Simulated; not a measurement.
**Charge state 0 of Mg_i (void) in ZnO (P6_3mc)**

Wanted: the geometry of Mg_i (void) at charge 0 in ZnO (P6_3mc), and the states that it brings. We take a cell of 72 host atoms with 1 Mg put in.

Program: an electronic-structure code. Level of theory: plane-wave PAW DFT, r2SCAN; relaxation and single points of a defect supercell. Results are calculated unless marked as measured.

### 1. Starting point

The cell holds 73 atoms: 36 Zn, 36 O and 1 Mg. Its edges and angles: a = 9.705 Å, b = 9.705 Å, c = 10.424 Å, α = 90.0°, β = 90.0°, γ = 120.0°. It derives from ZnO (space group P6_3mc). Nearest the centre at fractional (0.667, 0.667, 0.095): Mg73 at 0.00 Å, O68 at 2.11 Å, O60 at 2.11 Å, Zn66 at 2.11 Å, O36 at 2.11 Å, Zn58 at 2.11 Å, Zn34 at 2.11 Å, Zn65 at 2.47 Å.

Structure file:

```xyz
73
Lattice="9.7047 0.0000 0.0000 -4.8523 8.4045 0.0000 0.0000 0.0000 10.4244" Properties=species:S:1:pos:R:3 pbc="T T T"
Zn    1.6174    0.9338    2.6083
Zn    0.0000    1.8677    0.0022
O     1.6174    0.9338    4.5862
O     0.0000    1.8677    1.9801
Zn    1.6174    0.9338    7.8205
Zn    0.0000    1.8677    5.2144
O     1.6174    0.9338    9.7984
O     0.0000    1.8677    7.1923
Zn    0.0000    3.7353    2.6083
Zn   -1.6174    4.6692    0.0022
O     0.0000    3.7353    4.5862
O    -1.6174    4.6692    1.9801
Zn    0.0000    3.7353    7.8205
Zn   -1.6174    4.6692    5.2144
O     0.0000    3.7353    9.7984
O    -1.6174    4.6692    7.1923
Zn   -1.6174    6.5368    2.6083
Zn   -3.2349    7.4707    0.0022
O    -1.6174    6.5368    4.5862
O    -3.2349    7.4707    1.9801
Zn   -1.6174    6.5368    7.8205
Zn   -3.2349    7.4707    5.2144
O    -1.6174    6.5368    9.7984
O    -3.2349    7.4707    7.1923
Zn    4.8523    0.9338    2.6083
Zn    3.2349    1.8677    0.0022
O     4.8523    0.9338    4.5862
O     3.2349    1.8677    1.9801
Zn    4.8523    0.9338    7.8205
Zn    3.2349    1.8677    5.2144
O     4.8523    0.9338    9.7984
O     3.2349    1.8677    7.1923
Zn    3.2349    3.7353    2.6083
Zn    1.6174    4.6692    0.0022
O     3.2349    3.7353    4.5862
O     1.6174    4.6692    1.9801
Zn    3.2349    3.7353    7.8205
Zn    1.6174    4.6692    5.2144
O     3.2349    3.7353    9.7984
O     1.6174    4.6692    7.1923
Zn    1.6174    6.5368    2.6083
Zn    0.0000    7.4707    0.0022
O     1.6174    6.5368    4.5862
O     0.0000    7.4707    1.9801
Zn    1.6174    6.5368    7.8205
Zn    0.0000    7.4707    5.2144
O     1.6174    6.5368    9.7984
O     0.0000    7.4707    7.1923
Zn    8.0872    0.9338    2.6083
Zn    6.4698    1.8677    0.0022
O     8.0872    0.9338    4.5862
O     6.4698    1.8677    1.9801
Zn    8.0872    0.9338    7.8205
Zn    6.4698    1.8677    5.2144
O     8.0872    0.9338    9.7984
O     6.4698    1.8677    7.1923
Zn    6.4698    3.7353    2.6083
Zn    4.8523    4.6692    0.0022
O     6.4698    3.7353    4.5862
O     4.8523    4.6692    1.9801
Zn    6.4698    3.7353    7.8205
Zn    4.8523    4.6692    5.2144
O     6.4698    3.7353    9.7984
O     4.8523    4.6692    7.1923
Zn    4.8523    6.5368    2.6083
Zn    3.2349    7.4707    0.0022
O     4.8523    6.5368    4.5862
O     3.2349    7.4707    1.9801
Zn    4.8523    6.5368    7.8205
Zn    3.2349    7.4707    5.2144
O     4.8523    6.5368    9.7984
O     3.2349    7.4707    7.1923
Mg    3.2349    5.6030    0.9911
```

Known beforehand: the electronic dielectric constant, (5.30, 5.30, 5.34), and the static one, (10.07, 10.07, 10.93), from a response run on this crystal (DFPT, PBEsol) at that run's own cell.

The cell's shortest repeat is 9.7 Å.

### 2. Relaxation, r2SCAN

Each atom starts 0.05 Å or so off its site in a random direction: a symmetric start keeps its symmetry, and would miss off-centre moves and Jahn–Teller distortions. Forces are taken at one point at (¼, ¼, ¼).

q0.relax/input.yaml

```yaml
crystal:
  lattice:
    - [3.23489549, 0.0, 0.0]
    - [-1.61744775, 2.80150168, 0.0]
    - [0.0, 0.0, 5.2122085]
  atoms:
    - { symbol: Zn, position: [0.66666667, 0.33333333, 0.50041752] }
    - { symbol: Zn, position: [0.33333333, 0.66666667, 0.00041752] }
    - { symbol: O, position: [0.66666667, 0.33333333, 0.87989248] }
    - { symbol: O, position: [0.33333333, 0.66666667, 0.37989248] }
  supercell: [3, 3, 2]
  defects:
    - { interstitial: { symbol: Mg, position: [0.666667, 0.666667, 0.095078] } }
basis:
  ecutwfc: 500
  xc_grid: 2
hamiltonian:
  xc: r2scan
  pseudopotentials: { kind: paw, paw: { folder: soft_1 } }
kpoints:
  mp_grid: { grid: [1, 1, 1], shift: [0.25, 0.25, 0.25] }
scf:
  occupations: { method: fixed }
  max_iter: 80
output:
  forces: true
  charged_corrections: { epsilon: [5.3, 5.3, 5.34], static_epsilon: [10.07, 10.07, 10.93] }
relax:
  f_tol: 0.02
  max_steps: 80
  random_displacement: { amplitude: 0.05, seed: 831 }
checkpoint:
  write: "../q0.relax.run"
  compress: false
  write_wavefunctions: true
  write_every: 100000
```

Started as:

```
dft run input.yaml --threads 4 --pin off --max-ram 15073MiB --backend cpu --events-out ev --progress --plain --runs-dir out
```

Numbers of over 12 decimals in the logs are rounded to 6 here.

What it wrote:

```text
[... repeated set-up lines and file paths are left out, and long positions are rounded to six places ...]
Engine: dft, aarch64-unknown-linux-gnu
Pseudopotentials: kind: paw
Pseudopotential: Zn, paw, valence charge 12, recommended cutoff 500 eV (meta_gga), soft_1/Zn.paw
Pseudopotential: O, paw, valence charge 6, recommended cutoff 500 eV (meta_gga), soft_1/O.paw
Pseudopotential: Mg, paw, valence charge 10, recommended cutoff 500 eV (meta_gga), soft_1/Mg.paw
Functional definition: r2SCAN
  parameter k0 = 0.174
  parameter k1 = 0.065
  parameter a1 = 4.9479
  exchange = r2scan_x(k0 = k0, k1 = k1, a1 = a1)
  correlation = r2scan_c
Crystal: 73 atoms, lattice volume = 850.248 Å³
Basis set: ecut = 500 eV, 21561 PW (Γ), exchange–correlation on 144×144×160 points (8 copies of the dense FFT grid, shifted against one another)
Bands: 402, of which v1, the nominal top of the filled ones, is band 329 counted from 1 (328 counted from 0)
Symmetry: 1 space group operations
k-points: 1
Non-local potential: Zn, projectors of the file, l = 0: 2, l = 1: 2, l = 2: 3, l = 3: 1
Non-local potential: O, projectors of the file, l = 0: 2, l = 1: 2, l = 2: 1
Non-local potential: Mg, projectors of the file, l = 0: 3, l = 1: 2, l = 2: 1
PAW form: soft (Blöchl's): semilocal exchange-correlation on the pseudo side does not see the compensation charge
PAW frozen core: Zn, regenerated for the run's functional (the file was generated under x = pbe(κ = 0.804, μ = 0.219515), c = pbe(β = 0.066725))
PAW frozen core: O, regenerated for the run's functional (the file was generated under x = pbe(κ = 0.804, μ = 0.219515), c = pbe(β = 0.066725))
PAW frozen core: Mg, regenerated for the run's functional (the file was generated under x = pbe(κ = 0.804, μ = 0.219515), c = pbe(β = 0.066725))
PAW one-centre angular grid: Zn, 590 points (default); XC on 160 Gauss nodes
PAW one-centre angular grid: O, 302 points (default); XC on 160 Gauss nodes
PAW one-centre angular grid: Mg, 302 points (default); XC on 224 Gauss nodes
Initial density: superposition of atomic densities (chi_scale 0.1, normalization cell, long waves kept (reshape's long-wave potential 0.34 eV rms))
Initial wavefunctions: pseudopotential atomic-orbital guess
Functional: x = r2scan, c = r2scan; τ floored in thin density (d = 2e-4 eV/Å³)
SCF iter   1: F=—  HF=-142156.199434 eV  |F-HF|=—  |Δ(HF+E_count)|=         —  Δρ=1.23e-1  dr2=7.04e1  dr2_τ=1.51e0  ethr=3.10e-3  ⟨swp⟩=5.0  Hψ=1465  notcnv=0  defer=71
preconditioner: auto → Resta (q_TF=auto, 2.614 Å⁻¹)  ε∞=5.8  [insulator: Δε(μ)=1.011 eV  Ē_g=14.838 eV  n_scr=242 (ndim 8)  ℏωp=32.5 eV  f_vac=0.000  ε∞_Penn≈5.8]
SCF iter   2: F=—  HF=-142139.088642 eV  |F-HF|=—  |Δ(HF+E_count)|=    1.71e1  Δρ=2.97e-2  dr2=7.09e0  dr2_τ=3.12e-1  ethr=3.10e-3  ⟨swp⟩=3.0  Hψ=777  notcnv=0  defer=71
SCF iter   3: F=—  HF=-142138.332466 eV  |F-HF|=—  |Δ(HF+E_count)|=   7.56e-1  Δρ=2.11e-2  dr2=3.10e0  dr2_τ=6.94e-2  ethr=1.08e-3  ⟨swp⟩=2.0  Hψ=730  notcnv=0  defer=71
SCF iter   4: F=—  HF=-142138.345455 eV  |F-HF|=—  |Δ(HF+E_count)|=   1.30e-2  Δρ=8.13e-3  dr2=2.64e-1  dr2_τ=1.17e-2  ethr=4.71e-4  ⟨swp⟩=3.0  Hψ=626  notcnv=0  defer=71
SCF iter   5: F=—  HF=-142138.551133 eV  |F-HF|=—  |Δ(HF+E_count)|=   2.06e-1  Δρ=3.41e-3  dr2=9.87e-2  dr2_τ=6.86e-3  ethr=4.01e-5  ⟨swp⟩=2.0  Hψ=730  notcnv=0  defer=71
SCF iter   6: F=—  HF=-142138.524671 eV  |F-HF|=—  |Δ(HF+E_count)|=   2.65e-2  Δρ=1.16e-3  dr2=5.67e-3  dr2_τ=2.07e-4  ethr=1.50e-5  ⟨swp⟩=2.0  Hψ=665  notcnv=0  defer=71
SCF iter   7: F=—  HF=-142138.528385 eV  |F-HF|=—  |Δ(HF+E_count)|=   3.71e-3  Δρ=4.35e-4  dr2=9.20e-4  dr2_τ=4.06e-5  ethr=8.61e-7  ⟨swp⟩=2.0  Hψ=661  notcnv=0  defer=71
SCF iter   8: F=—  HF=-142138.528871 eV  |F-HF|=—  |Δ(HF+E_count)|=   4.86e-4  Δρ=2.56e-4  dr2=3.36e-4  dr2_τ=1.45e-5  ethr=1.40e-7  ⟨swp⟩=2.0  Hψ=659  notcnv=0  defer=71
SCF iter   9: F=—  HF=-142138.528766 eV  |F-HF|=—  |Δ(HF+E_count)|=   1.05e-4  Δρ=5.68e-5  dr2=1.96e-5  dr2_τ=1.19e-6  ethr=5.10e-8  ⟨swp⟩=2.0  Hψ=623  notcnv=0  defer=71
SCF iter  10: F=-142138.528764 eV  HF=-142138.528772 eV  |F-HF|=7.19e-6  |Δ(HF+E_count)|=   6.01e-6  Δρ=3.87e-5  dr2=9.50e-6  dr2_τ=1.09e-6  ethr=1.52e-9  ⟨swp⟩=4.0  Hψ=1388  notcnv=0
SCF 1 converged in 10 iterations: F = -142138.528764 eV  dr2 = 9.50e-6
  greatest PAW one-centre occupation: 1.000 electrons in one spin orbital (limit 2), on the Mg atom at site 72 (counted from 0), in its partial waves of l = 0
relax step   1: F+E_penalty+E_count = -142138.52876438 eV  Δ(F+E_penalty+E_count) = +0.000e0 eV  max|allowed force component| = 4.358e0 eV/Å  Δτ_max = 0.0000 Å  (10 SCF iters, dr2 threshold 1.00e-5 eV, accepted)
[... the SCF cycles and remarks between the steps are left out from here to the last step ...]
relax step   2: F+E_penalty+E_count = -142140.96314368 eV  Δ(F+E_penalty+E_count) = -2.434e0 eV  max|allowed force component| = 2.523e0 eV/Å  Δτ_max = 0.1196 Å  (7 SCF iters, dr2 threshold 1.00e-4 eV, accepted)
relax step   3: F+E_penalty+E_count = -142142.68992855 eV  Δ(F+E_penalty+E_count) = -1.727e0 eV  max|allowed force component| = 4.540e-1 eV/Å  Δτ_max = 0.1966 Å  (7 SCF iters, dr2 threshold 1.00e-4 eV, accepted)
relax step   4: F+E_penalty+E_count = -142142.77059147 eV  Δ(F+E_penalty+E_count) = -8.066e-2 eV  max|allowed force component| = 1.407e-1 eV/Å  Δτ_max = 0.0582 Å  (7 SCF iters, dr2 threshold 1.29e-5 eV, accepted)
relax step   5: F+E_penalty+E_count = -142142.77301665 eV  Δ(F+E_penalty+E_count) = -2.425e-3 eV  max|allowed force component| = 6.576e-2 eV/Å  Δτ_max = 0.0474 Å  (7 SCF iters, dr2 threshold 1.24e-6 eV, accepted)
relax step   6: F+E_penalty+E_count = -142142.77505087 eV  Δ(F+E_penalty+E_count) = -2.034e-3 eV  max|allowed force component| = 1.846e-2 eV/Å  Δτ_max = 0.0164 Å  (7 SCF iters, dr2 threshold 4.15e-7 eV, accepted)
iter 1 solved again at ethr=5.03e-12 eV; its pass at ethr=3.10e-3 eV (dr2=3.31e-8 eV) is discarded
SCF iter   1: F=—  HF=-142142.775051 eV  |F-HF|=—  |Δ(HF+E_count)|=         —  Δρ=2.38e-6  dr2=3.29e-8  dr2_τ=1.65e-9  ethr=5.03e-12  ⟨swp⟩=3.0  Hψ=1348  notcnv=0  defer=68
SCF iter   2: F=-142142.775051 eV  HF=-142142.775051 eV  |F-HF|=2.53e-9  |Δ(HF+E_count)|=   9.40e-9  Δρ=1.30e-6  dr2=1.34e-8  dr2_τ=4.57e-10  ethr=5.00e-12  ⟨swp⟩=3.0  Hψ=1063  notcnv=0
SCF 7 converged in 2 iterations: F = -142142.775051 eV  dr2 = 1.34e-8
relax step   7: F+E_penalty+E_count = -142142.77505088 eV  Δ(F+E_penalty+E_count) = -5.093e-9 eV  max|allowed force component| = 1.839e-2 eV/Å  Δτ_max = 0.0000 Å  (2 SCF iters, accepted)
NSCF: frozen V_eff on 1 k-points
the band table was solved once a step of the walk had ended and its energy, with any forces and stress, was formed, with the checks that follow a solve (1558 applications of the Hamiltonian). They found nothing against the state; [...]
iter 1 solved again at ethr=2.04e-12 eV; its pass at ethr=3.10e-3 eV (dr2=1.34e-8 eV) is discarded
SCF iter   1: F=—  HF=-142142.775051 eV  |F-HF|=—  |Δ(HF+E_count)|=         —  Δρ=1.30e-6  dr2=1.34e-8  dr2_τ=4.58e-10  ethr=2.04e-12  ⟨swp⟩=2.0  Hψ=1422  notcnv=0
SCF iter   2: F=-142142.775051 eV  HF=-142142.775051 eV  |F-HF|=7.57e-10  |Δ(HF+E_count)|=   3.32e-9  Δρ=8.16e-7  dr2=6.45e-9  dr2_τ=1.53e-10  ethr=2.04e-12  ⟨swp⟩=3.0  Hψ=736  notcnv=0
SCF 8 converged in 2 iterations: F = -142142.775051 eV  dr2 = 6.45e-9
NSCF: frozen V_eff on 1 k-points
the band table was solved once a step of the walk had ended and its energy, with any forces and stress, was formed, with the checks that follow a solve (1124 applications of the Hamiltonian). They found nothing against the state; [...]
SCF converged after 2 iterations
Free energy (F): -142142.775051 eV
Harris-Foulkes:  -142142.775051 eV  (|F-HF|=7.57e-10)
Internal energy: -142142.775051 eV  (E = F + TS)
E sigma→0 (E₀):  -142142.775051 eV
Fermi energy:    9.616970 eV
--- Per-component energies (eV) ---
  E_band       = 635.513044
  E_kinetic    = 11428.513115
  E_local      = -81167.400751  (includes V_loc(G=0)·N_el)
  E_nonlocal   = 31997.197825
  E_hartree    = 30548.060735
  E_xc         = -5078.538385
  E_vxc        = -5534.122291  (∫ρ·V_xc dr)
  E_paw        = -75302.211562  (= ΣΔE_a)
  E_vpaw       = -17510.620308  (= ΣTr[D̂ρ^β])
  E_aug_tail   = 0.011800  (compensation charges beyond the density's cutoff)
  E_vtau       = 325.813283  (kinetic-family band-sum trace: ∫τ·v_τ [+ j·A + Jᵃ·Aᵃ] dr)
  E_ewald      = -54560.657530
  E_core_change = -7.750296  (= ΣΔE_core)
  E_smearing   = -0.000000  (= −TS)
  E_closure    = -0.000000  (closes the sum)
  Σ components = -142142.775051   (vs F -142142.775051, Δ=0.00e0)
--- Forces (eV/Å), atoms counted from 1 ---
  atom   1  Zn     0.00003794     0.00041129    -0.00055995
  atom   2  Zn     0.00185796    -0.00126214    -0.00216557
  [... 30 atoms left out ...]
  atom  33  Zn    -0.00007722     0.00072672     0.00283737
  atom  34  Zn     0.00382577     0.00101474    -0.00449268
  [... 1 atom left out ...]
  atom  36  O     -0.00028496     0.00112248     0.00020012
  [... 4 atoms left out ...]
  atom  41  Zn    -0.00040069     0.00039032     0.00331531
  [... 16 atoms left out ...]
  atom  58  Zn     0.00255470    -0.00089614    -0.00497911
  [... 1 atom left out ...]
  atom  60  O     -0.00039994     0.00176087     0.00515821
  [... 4 atoms left out ...]
  atom  65  Zn    -0.00085083    -0.00010310     0.00495863
  atom  66  Zn    -0.00077681     0.00161411    -0.00660655
  [... 1 atom left out ...]
  atom  68  O      0.00189140     0.00091171     0.00604569
  [... 4 atoms left out ...]
  atom  73  Mg    -0.00315208    -0.00592418    -0.01849975
  max |Σ_I F_I| component: 1.13e-2 eV/Å
--- Band table (eV) ---
  k-point 0: bands = ["-69.7452", "-34.8737", "-34.8671", "-34.8669", [... 394 left out ...] "17.8743", "17.8911", "18.0029", "18.0810"]
--- Relaxed structure (7 steps of the walk, 7 accepted, 0 SCFs on fresh bases) ---
  F+E_penalty+E_count = -142142.77505088 eV   max|allowed force component| = 1.839e-2 eV/Å
  atoms:
    - { symbol: Zn, position: [0.222452, 0.111211, 0.251966] }
    - { symbol: Zn, position: [0.113254, 0.220824, 0.002157] }
    [... 30 atoms left out ...]
    - { symbol: Zn, position: [0.548430, 0.431119, 0.263733] }
    - { symbol: Zn, position: [0.410091, 0.538393, -0.017313] }
    [... 1 atom left out ...]
    - { symbol: O, position: [0.456881, 0.562494, 0.182566] }
    [... 4 atoms left out ...]
    - { symbol: Zn, position: [0.548358, 0.785196, 0.263587] }
    [... 16 atoms left out ...]
    - { symbol: Zn, position: [0.795740, 0.538597, -0.016160] }
    [... 1 atom left out ...]
    - { symbol: O, position: [0.771321, 0.562406, 0.183129] }
    [... 4 atoms left out ...]
    - { symbol: Zn, position: [0.902453, 0.785169, 0.263799] }
    - { symbol: Zn, position: [0.795459, 0.923370, -0.017804] }
    [... 1 atom left out ...]
    - { symbol: O, position: [0.770931, 0.876340, 0.182507] }
    [... 4 atoms left out ...]
    - { symbol: Mg, position: [0.666597, 0.666979, 0.088249] }
```

Elapsed: 3.3 min, on 4 threads of Arm Neoverse V2, shared host; peak memory 2.9 GiB; 13 min of CPU time.

Relaxation path:

```tsv
step	energy less that of the first step (eV)	largest force component (eV/Å)
1	0.0000	4.3579
2	-2.4344	2.5225
3	-4.1612	0.4540
4	-4.2418	0.1407
5	-4.2443	0.0658
6	-4.2463	0.0185
7	-4.2463	0.0184
```

The atoms that moved most (Å, from the sites as typed, ahead of the random displacement, the mean shift of all atoms taken out):

```tsv
atom	dx	dy	dz	length
Zn66	0.005	0.288	-0.188	0.344
Zn34	-0.250	-0.146	-0.183	0.342
Zn58	0.257	-0.145	-0.171	0.341
O63	0.153	-0.086	-0.115	0.210
O55	0.008	0.170	-0.118	0.207
O15	-0.144	-0.089	-0.117	0.206
Zn41	-0.105	0.060	0.139	0.185
Zn65	0.096	0.060	0.142	0.182
```

The largest force component ends at 0.0184 eV/Å, within the tolerance of 0.02 eV/Å. The energy fell by 4.25 eV, counted from the randomly displaced start.

Neighbours of Mg73 at the end:

```tsv
atom	distance (Å)
O68	2.015
O60	2.018
O36	2.018
O39	2.246
O47	2.248
O71	2.251
Zn34	2.420
Zn66	2.422
Zn58	2.423
```

[end of part 1 of 2]

[Logs are printed without paths, hosts, clocks, repeated set-up lines and the standing remarks that a program may print on its own settings, such as how far it seeks lower states.]

[Hosts, paths, dates, database ids (printed as entryN), source tags and the programs' standing remarks are cut or masked in the printed files.]

[A defect's name tells the site on which it was built; relaxed atoms can leave that site.]

[For some hosts the program warned that the k-mesh of the response run may be too coarse for force constants and the static dielectric constant; such warnings are not shown here.]
